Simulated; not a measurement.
# V3Se4: parallel and opposed starts, part 2 of 2

Wanted: the moments of V3Se4 and the energy of each order that was tried.

Plane-wave spin-polarised DFT; first run at PBEsol with U = 1.92 eV on V d; each input names its own settings.

So far, largest site moment (μB): step 2 (start 1: ferro +++) 2.18; step 3 (run 2 (ferri ++−)) 2.00; step 4 (order 3, typed as antiferro q=(1/2,1/2,0) +−+−−+) 2.19.

**7. Start 6: ferro +++**

The density is converged from the given moments; the state reached depends on that start.

The same order again, its shells started from the orbital state of the lowest run.

input.yaml reads:

```yaml
crystal:
  lattice:
    - [6.6235, -1.7315, 0.0]
    - [6.6235, 1.7315, 0.0]
    - [-2.7381307156, 0.0, 5.5670689042]
  atoms:
    - { symbol: V, position: [0.0, 0.0, 0.0], spin: 2.0 }
    - { symbol: V, position: [0.2558, 0.2558, 0.307], spin: 2.0 }
    - { symbol: V, position: [0.7442, 0.7442, 0.693], spin: 2.0 }
    - { symbol: Se, position: [0.6386, 0.6386, 0.9751] }
    - { symbol: Se, position: [0.3614, 0.3614, 0.0249] }
    - { symbol: Se, position: [0.109, 0.109, 0.4503] }
    - { symbol: Se, position: [0.891, 0.891, 0.5497] }
magnetization:
  spin_polarized: true
kpoints:
  mp_grid: { grid: [10, 10, 6] }
hamiltonian:
  xc: pbesol
  hubbard:
    occupation_matrices:
      a0_more:
        matrix:
          - [0.3586, 0.0591, 0.0, -0.0095, 0.0]
          - [0.0591, 0.7729, 0.0, 0.1524, 0.0]
          - [0.0, 0.0, 0.9377, 0.0, -0.0787]
          - [-0.0095, 0.1524, 0.0, 0.6876, 0.0]
          - [0.0, 0.0, -0.0787, 0.0, 0.3661]
      a0_less:
        matrix:
          - [0.2249, -0.0234, 0.0, -0.0057, 0.0]
          - [-0.0234, 0.1038, 0.0, -0.0365, 0.0]
          - [0.0, 0.0, 0.0492, 0.0, 0.0147]
          - [-0.0057, -0.0365, 0.0, 0.0885, 0.0]
          - [0.0, 0.0, 0.0147, 0.0, 0.2308]
      a1_more:
        matrix:
          - [0.8667, 0.0585, 0.0, 0.0003, 0.0]
          - [0.0585, 0.4238, 0.0, -0.0294, 0.0]
          - [0.0, 0.0, 0.5015, 0.0, 0.2016]
          - [0.0003, -0.0294, 0.0, 0.3367, 0.0]
          - [0.0, 0.0, 0.2016, 0.0, 0.8076]
      a1_less:
        matrix:
          - [0.0973, 0.0025, 0.0, -0.0487, 0.0]
          - [0.0025, 0.2015, 0.0, 0.0139, 0.0]
          - [0.0, 0.0, 0.2224, 0.0, -0.0631]
          - [-0.0487, 0.0139, 0.0, 0.2089, 0.0]
          - [0.0, 0.0, -0.0631, 0.0, 0.1796]
      a2_more:
        matrix:
          - [0.7638, 0.1491, 0.0, -0.0765, 0.0]
          - [0.1491, 0.5308, 0.0, -0.1594, 0.0]
          - [0.0, 0.0, 0.4889, 0.0, 0.2296]
          - [-0.0765, -0.1594, 0.0, 0.4228, 0.0]
          - [0.0, 0.0, 0.2296, 0.0, 0.7739]
      a2_less:
        matrix:
          - [0.0844, -0.0141, 0.0, -0.0321, 0.0]
          - [-0.0141, 0.1964, 0.0, 0.0315, 0.0]
          - [0.0, 0.0, 0.2336, 0.0, -0.0709]
          - [-0.0321, 0.0315, 0.0, 0.1935, 0.0]
          - [0.0, 0.0, -0.0709, 0.0, 0.1658]
    sites:
      - { site: 0, l: d, u_eff: 1.92, starting_ns: [{ spin: up, occupation_matrix: a0_more }, { spin: down, occupation_matrix: a0_less }] }
      - { site: 1, l: d, u_eff: 1.92, starting_ns: [{ spin: up, occupation_matrix: a1_more }, { spin: down, occupation_matrix: a1_less }] }
      - { site: 2, l: d, u_eff: 1.92, starting_ns: [{ spin: up, occupation_matrix: a2_more }, { spin: down, occupation_matrix: a2_less }] }
    projectors: ortho-atomic
scf:
  occupations: { method: fermi_dirac, width: 0.1 }
  lower_state_search: "off"
checkpoint:
  write: ground.run
  compress: false
  write_wavefunctions: false
  write_every: 100000
```

On the command line:

```bash
dft run input.yaml --threads 4 --pin off --max-ram 8192MiB --backend cpu --events-out ev --progress --plain --runs-dir out
```

Elapsed: 2.1 min, on 4 threads of Arm Neoverse V2, shared host; peak memory 2.3 GiB; 8.2 min of CPU time.

The program warns that the typed orbital occupations were not kept in this run.

The run ends ferromagnetic, with moments up to 2.18 μB.

It ends on the same state as the earlier run of this order.

**8. Ranking**

Lowest of the starts tried; no proof of the ground state. Ranking, by row:

```
                   typed order        final state  order kept  energy over the lowest (meV an atom)  energy (meV a magnetic atom)  largest moment (μB)  net moment (μB a cell)  atoms
                     ferri ++-      ferrimagnetic         yes                                     0                             0                1.998                   2.152      7
                     ferro +++      ferromagnetic         yes                                 2.731                         6.371                2.183                   6.995      7
antiferro q=(1/2,1/2,0) +-+--+  antiferromagnetic         yes                                 8.253                         19.26                 2.19                       0     14
```

**9. What came out**

| Item | Value |
| --- | --- |
| lowest of the finished runs | ferrimagnetic (typed ferri ++−) |
| largest site moment in that state | 2.00 μB |
| net moment a cell in that state | 2.15 μB |
| next state | ferromagnetic, 6.37 meV a magnetic atom higher |

**Reading.** Of the runs that finished, the ferrimagnetic state from the start «ferri ++−» lies lowest, with moments up to 2.00 μB, 6.4 meV a magnetic atom below the next, a ferromagnetic state. The ranking misses a lower state: the start «antiferro q=(0,1/2,0) +−+−−+» had converged 26 meV an atom below the lowest ranked state before its run was cut in a later stage. When it was cut no result file was written. Some runs did not keep the orbital occupations they were started from; how far that moves their energies was not tested. Not in the ranking, since the run did not finish: «antiferro q=(1/2,1/2,1/2) +−+−+−» and «antiferro q=(0,1/2,0) +−+−−+». When it was cut, «antiferro q=(1/2,1/2,1/2) +−+−+−» had a Harris–Foulkes energy 2.2 meV an atom below the lowest ranked state, so the ranking may miss the ground state. When it was cut, «antiferro q=(0,1/2,0) +−+−−+» had a Harris–Foulkes energy 26 meV an atom below the lowest ranked state, so the ranking may miss the ground state. These are free energies at a smearing of 0.1 eV; extrapolated to zero width the step to the next state is 2.27 meV a magnetic atom.

Caveats: Only free energies at a smearing of 0.1 eV are compared; with states at the Fermi level the differences shift at zero width. Only 3 distinct collinear end states were compared; further patterns, canted and longer-period orders are not in the ranking. This is not the lowest state: the start «antiferro q=(0,1/2,0) +−+−−+» had converged 26 meV an atom lower before its run was cut in a later stage, so the results are those of an excited state. The cell is a database entry; whether it is the phase that this substance takes at low temperature was not checked, so the results belong to this structure alone. The program's own search for lower states was off in the run that this rests on. This state has no gap, for one spin at least. Whether the real crystal is a metal was not checked: correlation or a distortion that this level or cell lacks can open a gap in such compounds, and a U can create order in a metal.

[Logs and program files are shortened in this print: banners, set-up blocks, solver, clock and traceback lines can be left out without a mark of their own.]

[Logs are printed without paths, hosts, clocks, repeated set-up lines and the standing remarks that a program may print on its own settings, such as how far it seeks lower states.]

[Hosts, paths, dates, database ids (printed as entryN), source tags and the programs' standing remarks are cut or masked in the printed files.]

[Where a cell is said to come from a database of computed structures, the database is the Materials Project.]
